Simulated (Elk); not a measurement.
**BaLiF3 (Pm-3m): optical spectra by all-electron TDDFT kernels and BSE**

Can a cheap TDDFT kernel stand in for the Bethe-Salpeter equation in BaLiF3 (Pm-3m)?

Calculated with Elk 11.2.3 (patched build); LDA with a scissors shift, linear response and BSE, all-electron APW+lo.

## 1. The starting structure

The structure is cubic, space group Pm-3m (No. 221). The conventional cell has a = 3.989 Å, b = 3.989 Å, c = 3.989 Å, α = 90.00°, β = 90.00°, γ = 90.00°. Nearest to Ba lie 12 F at 2.82 Å. Nearest to Li lie 6 F at 1.99 Å. F has 2 Li at 1.99 Å and 4 Ba at 2.82 Å nearest. Farther neighbours and most contacts between anions are not listed.

The cell and positions are those that the Materials Project relaxed with its own functionals (PBE, PBE+U or r2SCAN), kept fixed. Spin-orbit coupling is left out unless a step names it.

## 2. Ground state

Contents of elk.in:

```
tasks
  0

xctype
  3

rgkmax
  8.5

gmaxvr
  18.0

lmaxapw
  10

lmaxo
  8

nxlo
  2

lorbcnd
  .true.

autolinengy
  .true.

tshift
  .false.

ngridk
  6 6 6

swidth
  0.0005

maxscl
  80

sppath
  './'

avec
  7.5373269253 0.0000000000 0.0000000000
  0.0000000000 7.5373269253 0.0000000000
  0.0000000000 0.0000000000 7.5373269253

atoms
  3
  'Ba.in'
  1
  0.0000000000 0.0000000000 0.0000000000
  'Li.in'
  1
  0.5000000000 0.5000000000 0.5000000000
  'F.in'
  3
  0.0000000000 0.5000000000 0.5000000000
  0.5000000000 0.5000000000 0.0000000000
  0.5000000000 0.0000000000 0.5000000000
```

The run is started by

```console
$ OMP_NUM_THREADS=4 elk > log
```

Numbers of over 12 decimals in the logs are rounded to 6 here.

The program printed:

```text
┌─────────────────────────┐
│ Elk code version 11.2.3 │
└─────────────────────────┘

All units are atomic (Hartree, Bohr, etc.)

┌─────────────────────────────────────────────────┐
│ Ground-state run starting from atomic densities │
└─────────────────────────────────────────────────┘

Lattice vectors :
   7.537326925       0.000000000       0.000000000
   0.000000000       7.537326925       0.000000000
   0.000000000       0.000000000       7.537326925

Reciprocal lattice vectors :
  0.8336092317       0.000000000       0.000000000
   0.000000000      0.8336092317       0.000000000
   0.000000000       0.000000000      0.8336092317

Unit cell volume      :    428.2053199
Brillouin zone volume :   0.5792786823

Muffin-tin inner radius fraction :   0.1000000000E-01

Nuclei treated as point charges

Species : 1 (Ba)
 parameters loaded from : Ba.in
 name : barium
 nuclear charge    :   -56.00000000
 electronic charge :    56.00000000
 atomic mass :    250331.8071
 muffin-tin radius :    2.800000000
 number of radial points in muffin-tin :    697
 inner part over the whole radius :   0.9835155414E-02
 number on inner part of muffin-tin    :    498
 approximate nuclear radius :   0.9171481901E-04
 number of mesh points to nuclear radius :    252
 atomic positions (lattice), magnetic fields (Cartesian) :
  1 :   0.00000000  0.00000000  0.00000000    0.00000000  0.00000000  0.00000000

Species : 2 (Li)
 parameters loaded from : Li.in
 name : lithium
 nuclear charge    :   -3.000000000
 electronic charge :    3.000000000
 atomic mass :    12652.66898
 muffin-tin radius :    1.761472167
 number of radial points in muffin-tin :    297
 inner part over the whole radius :   0.9875766798E-02
 number on inner part of muffin-tin    :    201
 approximate nuclear radius :   0.4000070961E-04
 number of mesh points to nuclear radius :     75
 atomic positions (lattice), magnetic fields (Cartesian) :
  1 :   0.50000000  0.50000000  0.50000000    0.00000000  0.00000000  0.00000000

Species : 3 (F)
 parameters loaded from : F.in
 name : fluorine
 nuclear charge    :   -9.000000000
 electronic charge :    9.000000000
 atomic mass :    34631.97045
 muffin-tin radius :    1.957191296
 number of radial points in muffin-tin :    297
 inner part over the whole radius :   0.9767003891E-02
 number on inner part of muffin-tin    :    205
 approximate nuclear radius :   0.5278478738E-04
 number of mesh points to nuclear radius :     88
 atomic positions (lattice), magnetic fields (Cartesian) :
  1 :   0.00000000  0.50000000  0.50000000    0.00000000  0.00000000  0.00000000
  2 :   0.50000000  0.50000000  0.00000000    0.00000000  0.00000000  0.00000000
  3 :   0.50000000  0.00000000  0.50000000    0.00000000  0.00000000  0.00000000

Total number of atoms per unit cell :    5
Total muffin-tin volume :    209.0587737
[...]
nuclear-nuclear             :     -792.21759079705
 electron-nuclear            :     -18987.937945901
 Hartree                     :      2578.7393551687
 Madelung                    :     -10279.368614605
 xc potential                :     -307.64483243875
 exchange                    :     -216.43863559065
 correlation                 :     -7.580711
 electron entropic           :    -0.10977591593938E-11
 total energy                :     -8439.4360136714

Difference between fixed linearisation and Fermi energies (dlefe) :  -0.8488032182E-01

Density of states at Fermi energy :   0.2001779824E-06
 (states/Hartree/unit cell)

Estimated indirect band gap :   0.3365191754
 from k-point 1 to k-point 1
Estimated direct band gap   :   0.3365191754
 at k-point 1

Charges :
 core                        :    42.00000000
 valence                     :    44.00000000
 interstitial                :    2.907509120
 muffin-tins (core leakage)
  species : 1 (Ba)
   atom 1                    :    53.46994521     (  0.1799074582E-05)
  species : 2 (Li)
   atom 1                    :    2.149776675     (   0.000000000    )
  species : 3 (F)
   atom 1                    :    9.157589664     ( -0.4702669410E-05)
   atom 2                    :    9.157589664     ( -0.4702669410E-05)
[...]
total in muffin-tins        :    83.09249088
 total calculated charge     :    85.99995821
 total charge                :    86.00000000
 error                       :   0.4179213593E-04

[... loops left out ...]

┌──────────────────┐
│ Loop number : 14 │
└──────────────────┘

Energies :
 Fermi                       :     0.81130272247539E-01
 sum of occupied eigenvalues :     -5154.3714389262
 electron kinetic            :      8983.9790433372
 core electron kinetic       :      8634.3595753392
 Coulomb                     :     -17199.512977808
 Coulomb potential           :     -13842.143991949
 nuclear-nuclear             :     -792.21759079705
 electron-nuclear            :     -18986.291351209
 Hartree                     :      2578.9959641987
 Madelung                    :     -10278.440981833
 xc potential                :     -296.20649031454
 exchange                    :     -215.92768227718
 correlation                 :     -7.560042
 electron entropic           :    -0.11029292979054E-11
 total energy                :     -8439.0216586225

Difference between fixed linearisation and Fermi energies (dlefe) :  -0.1171165078

Density of states at Fermi energy :   0.2001741833E-06
 (states/Hartree/unit cell)

Estimated indirect band gap :   0.2411754535
 from k-point 1 to k-point 1
Estimated direct band gap   :   0.2411754535
 at k-point 1

Charges :
 core                        :    42.00000000
 valence                     :    44.00000000
 interstitial                :    3.301148544
 muffin-tins (core leakage)
  species : 1 (Ba)
[...]
species : 2 (Li)
   atom 1                    :    2.184079319     (   0.000000000    )
  species : 3 (F)
[...]
atom 2                    :    8.953015512     ( -0.4702684015E-05)
   atom 3                    :    8.953015512     ( -0.4702684015E-05)
 total in muffin-tins        :    82.69885146
 total calculated charge     :    85.99996525
 total charge                :    86.00000000
 error                       :   0.3474824180E-04

┌──────────────────────────────┐
│ Self-consistent loop stopped │
└──────────────────────────────┘

Wrote STATE.OUT
```

It took 34 s on 4 threads of Arm Neoverse V1, shared host; peak memory 0.33 GiB; 2.1 min of CPU time.

Gap 6.56 eV, least direct gap 6.56 eV on this mesh.

## 3. TB09 potential

The TB09 potential is fitted to give wider gaps than a GGA at the cost of a density functional; the difference of the two least direct gaps sets the scissors shift.

Changes to elk.in since step 2:

```diff
@@ -4,3 +4,3 @@
 xctype
-  3
+  100 208 12
 
@@ -18,9 +18,3 @@
 
-nxlo
-  2
-
 lorbcnd
-  .true.
-
-autolinengy
   .true.
@@ -37,3 +31,12 @@
 maxscl
-  80
+  35
+
+mixtype
+  3
+
+epspot
+  1.e-5
+
+epsengy
+  1.0
```

The run is started by

```console
$ OMP_NUM_THREADS=4 elk > log
```

The program printed:

```text
┌─────────────────────────┐
│ Elk code version 11.2.3 │
└─────────────────────────┘

All units are atomic (Hartree, Bohr, etc.)

┌─────────────────────────────────────────────────┐
│ Ground-state run starting from atomic densities │
└─────────────────────────────────────────────────┘

Lattice vectors :
   7.537326925       0.000000000       0.000000000
   0.000000000       7.537326925       0.000000000
   0.000000000       0.000000000       7.537326925

Reciprocal lattice vectors :
  0.8336092317       0.000000000       0.000000000
[...]
species : 2 (Li)
   atom 1                    :    2.122690085     (   0.000000000    )
  species : 3 (F)
[...]
atom 2                    :    9.170833174     ( -0.2936965284E-06)
   atom 3                    :    9.170833174     ( -0.2936965284E-06)
 total in muffin-tins        :    83.33997532
 total calculated charge     :    85.99994130
 total charge                :    86.00000000
 error                       :   0.5870224601E-04

Tran-Blaha '09 constant c :    1.467488277

┌──────────────────────────────┐
│ Self-consistent loop stopped │
└──────────────────────────────┘

Wrote STATE.OUT
[key lines of the parts left out:]
total energy                :     -8214.3217099786
```

The job ended after 2.6 min (4 threads; peak memory 0.43 GiB).

Gap 8.27 eV, least direct gap 8.27 eV on this mesh. The potential's own target was not met, but the gap had settled. The shift taken is 1.706 eV.

## 4. Shifted mesh for spectra

Spectra converge faster on a mesh shifted off the symmetry points, so the states are solved again there.

Changes to elk.in since step 3:

```diff
@@ -4,3 +4,3 @@
 xctype
-  100 208 12
+  3
 
@@ -18,3 +18,9 @@
 
+nxlo
+  2
+
 lorbcnd
+  .true.
+
+autolinengy
   .true.
@@ -25,3 +31,3 @@
 ngridk
-  6 6 6
+  4 4 4
 
@@ -31,12 +37,9 @@
 maxscl
-  35
+  80
 
-mixtype
-  3
+vkloff
+  0.05 0.15 0.25
 
-epspot
-  1.e-5
-
-epsengy
-  1.0
+nempty
+  10
```

The run is started by

```console
$ OMP_NUM_THREADS=4 elk > log
```

The program printed:

```text
┌─────────────────────────┐
│ Elk code version 11.2.3 │
└─────────────────────────┘

All units are atomic (Hartree, Bohr, etc.)

┌─────────────────────────────────────────────────┐
│ Ground-state run starting from atomic densities │
└─────────────────────────────────────────────────┘

Lattice vectors :
   7.537326925       0.000000000       0.000000000
   0.000000000       7.537326925       0.000000000
   0.000000000       0.000000000       7.537326925

Reciprocal lattice vectors :
  0.8336092317       0.000000000       0.000000000
[...]
muffin-tins (core leakage)
  species : 1 (Ba)
[...]
species : 2 (Li)
   atom 1                    :    2.184079802     (   0.000000000    )
  species : 3 (F)
[...]
atom 2                    :    8.953013982     ( -0.4702684067E-05)
   atom 3                    :    8.953013982     ( -0.4702684067E-05)
 total in muffin-tins        :    82.69885731
 total calculated charge     :    85.99998152
 total charge                :    86.00000000
 error                       :   0.1848406430E-04

┌──────────────────────────────┐
│ Self-consistent loop stopped │
└──────────────────────────────┘

Wrote STATE.OUT
[key lines of the parts left out:]
total energy                :     -8439.0216511997
```

It took 1.7 min on 4 threads; peak memory 0.42 GiB.

Gap 6.64 eV, least direct gap 6.64 eV on this mesh.

## 5. Independent particles

The simplest spectrum: a sum over transitions, no local fields.

Changes to elk.in since step 4:

```diff
@@ -1,3 +1,4 @@
 tasks
-  0
+  120
+  121
 
@@ -33,8 +34,2 @@
 
-swidth
-  0.0005
-
-maxscl
-  80
-
 vkloff
@@ -44,2 +39,20 @@
   10
+
+swidth
+  0.00551
+
+scissor
+  0.06268
+
+gmaxrf
+  2.5
+
+wplot
+  345 100 0
+  0.0 0.6346
+
+optcomp
+  1 1
+  2 2
+  3 3
```

The run is started by

```console
$ OMP_NUM_THREADS=4 elk > log
```

The program printed:

```text
┌─────────────────────────────────┐
│ Elk code version 11.2.3 started │
└─────────────────────────────────┘

┌────────────────────┐
│ Current task : 120 │
└────────────────────┘
Info(checkmt): changed muffin-tin radius of species 2 (Li) from   1.8000 to   1.7615
Info(checkmt): changed muffin-tin radius of species 3 (F) from   2.0000 to   1.9572

Info(genpmat): 1 of 64 k-points
Info(genpmat): 4 of 64 k-points
[... further progress lines ...]

Info(writepmat):
 momentum matrix elements written to file PMAT.OUT

┌────────────────────┐
│ Current task : 121 │
└────────────────────┘
Info(dielectric): 1 of 64 k-points
Info(dielectric): 2 of 64 k-points
[... further progress lines ...]

Info(dielectric):
 dielectric tensor written to EPSILON_ij.OUT
 optical conductivity written to SIGMA_ij.OUT
 for components
  i = 1, j = 1
  i = 2, j = 2
  i = 3, j = 3

┌──────────────────┐
│ Elk code stopped │
└──────────────────┘
```

It took 4.8 s on 4 threads; peak memory 0.27 GiB.

ε(0) = 2.58, tallest peak 5.25 at 11.21 eV.

## 6. RPA with local fields

Local fields come in through the Hartree kernel.

Changes to elk.in since step 5:

```diff
@@ -1,4 +1,3 @@
 tasks
-  120
-  121
+  320
 
@@ -47,3 +46,3 @@
 gmaxrf
-  2.5
+  1.5
 
@@ -57,2 +56,5 @@
   3 3
+
+fxctype
+  1
```

The run is started by

```console
$ OMP_NUM_THREADS=4 elk > log
```

The program printed:

```text
┌─────────────────────────────────┐
│ Elk code version 11.2.3 started │
└─────────────────────────────────┘

┌────────────────────┐
│ Current task : 320 │
└────────────────────┘
Info(checkmt): changed muffin-tin radius of species 2 (Li) from   1.8000 to   1.7615
Info(checkmt): changed muffin-tin radius of species 3 (F) from   2.0000 to   1.9572
Info(tddftlr): 1 of 64 k-points
Info(tddftlr): 2 of 64 k-points
[... further progress lines ...]

Info(tddftlr):
 Dielectric tensor written to EPSILON_TDDFT_ij.OUT
 Inverse written to EPSINV_TDDFT_ij.OUT
 Macroscopic part written to EPSM_TDDFT_ij.OUT
 for components
  i = 1, j = 1
  i = 2, j = 2
  i = 3, j = 3

 Faraday angle parameters Δδ and Δβ written to FARADAY.OUT
 MOKE Kerr angle written to KERR_TDDFT.OUT
 Magnetic linear dichroism (MLD) spectrum written to MLD.OUT

 Note that the q-vector is zero and therefore the head of the
 tensor is a 3 × 3 matrix and the wings are 3 × ngrf matrices

┌──────────────────┐
│ Elk code stopped │
└──────────────────┘
```

It took 39 s on 4 threads; peak memory 0.29 GiB; 2.5 min of CPU time.

ε(0) = 2.43, tallest peak 5.12 at 11.21 eV.

## 7. Bootstrap kernel

The bootstrap kernel is long-ranged and tied to the screening, and can bind an exciton.

Changes to elk.in since step 6:

```diff
@@ -58,3 +58,3 @@
 fxctype
-  1
+  210
```

The run is started by

```console
$ OMP_NUM_THREADS=4 elk > log
```

The program printed:

```text
┌─────────────────────────────────┐
│ Elk code version 11.2.3 started │
└─────────────────────────────────┘

┌────────────────────┐
│ Current task : 320 │
└────────────────────┘
Info(checkmt): changed muffin-tin radius of species 2 (Li) from   1.8000 to   1.7615
Info(checkmt): changed muffin-tin radius of species 3 (F) from   2.0000 to   1.9572
Info(tddftlr): 1 of 64 k-points
Info(tddftlr): 2 of 64 k-points
[... further progress lines ...]
Info(tddftlr): done 10 bootstrap iterations
 head of matrix v⁻¹⸍² f_xc v⁻¹⸍² :   0.2924437824
  multiplied by -4π gives α :   -3.674956954

Info(tddftlr):
 Dielectric tensor written to EPSILON_TDDFT_ij.OUT
 Inverse written to EPSINV_TDDFT_ij.OUT
 Macroscopic part written to EPSM_TDDFT_ij.OUT
 for components
  i = 1, j = 1
  i = 2, j = 2
  i = 3, j = 3

 Faraday angle parameters Δδ and Δβ written to FARADAY.OUT
 MOKE Kerr angle written to KERR_TDDFT.OUT
 Magnetic linear dichroism (MLD) spectrum written to MLD.OUT

 Note that the q-vector is zero and therefore the head of the
 tensor is a 3 × 3 matrix and the wings are 3 × ngrf matrices

┌──────────────────┐
│ Elk code stopped │
└──────────────────┘
```

Run time: 39 s. Hardware: 4 threads; peak memory 0.29 GiB.

ε(0) = 2.97, tallest peak 9.49 at 10.31 eV.

## 8. Adiabatic LDA kernel

A local kernel lacks the 1/q² term that binds excitons in a solid.

Changes to elk.in since step 7:

```diff
@@ -58,3 +58,3 @@
 fxctype
-  210
+  3
```

The run is started by

```console
$ OMP_NUM_THREADS=4 elk > log
```

The program printed:

```text
┌─────────────────────────────────┐
│ Elk code version 11.2.3 started │
└─────────────────────────────────┘

┌────────────────────┐
│ Current task : 320 │
└────────────────────┘
Info(checkmt): changed muffin-tin radius of species 2 (Li) from   1.8000 to   1.7615
Info(checkmt): changed muffin-tin radius of species 3 (F) from   2.0000 to   1.9572
Info(tddftlr): 1 of 64 k-points
Info(tddftlr): 2 of 64 k-points
[... further progress lines ...]

Info(tddftlr):
 Dielectric tensor written to EPSILON_TDDFT_ij.OUT
 Inverse written to EPSINV_TDDFT_ij.OUT
 Macroscopic part written to EPSM_TDDFT_ij.OUT
 for components
  i = 1, j = 1
  i = 2, j = 2
  i = 3, j = 3

 Faraday angle parameters Δδ and Δβ written to FARADAY.OUT
 MOKE Kerr angle written to KERR_TDDFT.OUT
 Magnetic linear dichroism (MLD) spectrum written to MLD.OUT

 Note that the q-vector is zero and therefore the head of the
 tensor is a 3 × 3 matrix and the wings are 3 × ngrf matrices

┌──────────────────┐
│ Elk code stopped │
└──────────────────┘
```

Elapsed: 43 s, on 4 threads; peak memory 0.29 GiB.

ε(0) = 2.49, tallest peak 5.25 at 11.21 eV.

## 9. Inverse dielectric matrix

The static inverse dielectric matrix screens the electron-hole attraction in the next steps.

Changes to elk.in since step 8:

```diff
@@ -1,3 +1,3 @@
 tasks
-  320
+  180
 
@@ -46,3 +46,3 @@
 gmaxrf
-  1.5
+  2.5
 
@@ -56,5 +56,2 @@
   3 3
-
-fxctype
-  3
```

The run is started by

```console
$ OMP_NUM_THREADS=4 elk > log
```

The program printed:

```text
┌─────────────────────────────────┐
│ Elk code version 11.2.3 started │
└─────────────────────────────────┘

┌────────────────────┐
│ Current task : 180 │
└────────────────────┘
Info(checkmt): changed muffin-tin radius of species 2 (Li) from   1.8000 to   1.7615
Info(checkmt): changed muffin-tin radius of species 3 (F) from   2.0000 to   1.9572

Info(epsinv): 1 of 10 q-points
Info(epsinv): 2 of 10 q-points
[... further progress lines ...]

Info(writeepsinv):
 inverse RPA dielectric function, ϵ⁻¹(G,G',q,w), written to EPSINV.OUT

┌──────────────────┐
│ Elk code stopped │
└──────────────────┘
```

It took 14 min on 4 threads; peak memory 0.29 GiB.

## 10. BSE

Light makes an electron and a hole together. The Bethe-Salpeter equation adds their screened attraction and their exchange, in a window of bands around the gap.

Changes to elk.in since step 9:

```diff
@@ -1,3 +1,5 @@
 tasks
-  180
+  185
+  186
+  187
 
@@ -57,2 +59,8 @@
 
+nvbse
+  4
+
+ncbse
+  4
+
 sppath
```

The run is started by

```console
$ OMP_NUM_THREADS=4 elk > log
```

The program printed:

```text
┌─────────────────────────────────┐
│ Elk code version 11.2.3 started │
└─────────────────────────────────┘

┌────────────────────┐
│ Current task : 185 │
└────────────────────┘
Info(checkmt): changed muffin-tin radius of species 2 (Li) from   1.8000 to   1.7615
Info(checkmt): changed muffin-tin radius of species 3 (F) from   2.0000 to   1.9572

Info(writehmlbse): setting up BSE Hamiltonian matrix
Info(hmlxbse): 1 of 64 k-points
Info(hmlxbse): 2 of 64 k-points
[... further progress lines ...]

Info(writehmlbse): BSE Hamiltonian matrix written to HMLBSE.OUT

┌────────────────────┐
│ Current task : 186 │
└────────────────────┘
Info(writeevbse): diagonalising the BSE Hamiltonian matrix

Info(writeevbse):
 BSE eigenvectors and eigenvalues written to EVBSE.OUT
 BSE eigenvalues written to EIGVAL_BSE.OUT

┌────────────────────┐
│ Current task : 187 │
└────────────────────┘

Info(dielectric_bse):
 dielectric tensor written to EPSILON_BSE_ij.OUT
 for components
  i = 1, j = 1
  i = 2, j = 2
  i = 3, j = 3

┌──────────────────┐
│ Elk code stopped │
└──────────────────┘
```

Wall time 2.7 min (4 threads); peak memory 0.31 GiB; 12 min of CPU time.

ε(0) = 1.47, tallest peak 5.25 at 8.61 eV; lowest state 7.275 eV.

The ε₂, BSE has structure finer than the step of the table below, so its rows give means over 1 eV, whole bins alone (the curve runs from 0 to 17.2 eV). Peaks (eV: height): 8.6: 5.25.

Broadening 0.15 eV; scissors 1.71 eV from TB09; shifted mesh; transition window only; mean of xx, yy and zz. Limits: finite bands, cutoff and mesh; coarse k mesh; exciton not shown settled in the k mesh. The ε₂, BSE by photon energy; means over each step:

| photon energy (eV) | ε₂, BSE |
| --- | --- |
| 1 | 0.00178 |
| 2 | 0.00384 |
| 3 | 0.00662 |
| 4 | 0.0109 |
| 5 | 0.0187 |
| 6 | 0.0365 |
| 7 | 0.101 |
| 8 | 1.23 |
| 9 | 3.22 |
| 10 | 1.08 |
| 11 | 0.564 |
| 12 | 0.321 |
| 13 | 0.0402 |
| 14 | 0.0174 |
| 15 | 0.0106 |
| 16 | 0.00724 |

(Continued in part 2 of 2.)

[Paths, hosts, dates, memory and timing lines, banners, echoed tables and standing remarks are left out of the program output.]

[Logs are printed without paths, hosts, clocks, repeated set-up lines and the standing remarks that a program may print on its own settings, such as how far it seeks lower states.]

[Runs of the session that timed out or met a known fault of the program may be left out.]

[Hosts, paths, dates, database ids (printed as entryN), source tags and the programs' standing remarks are cut or masked in the printed files.]
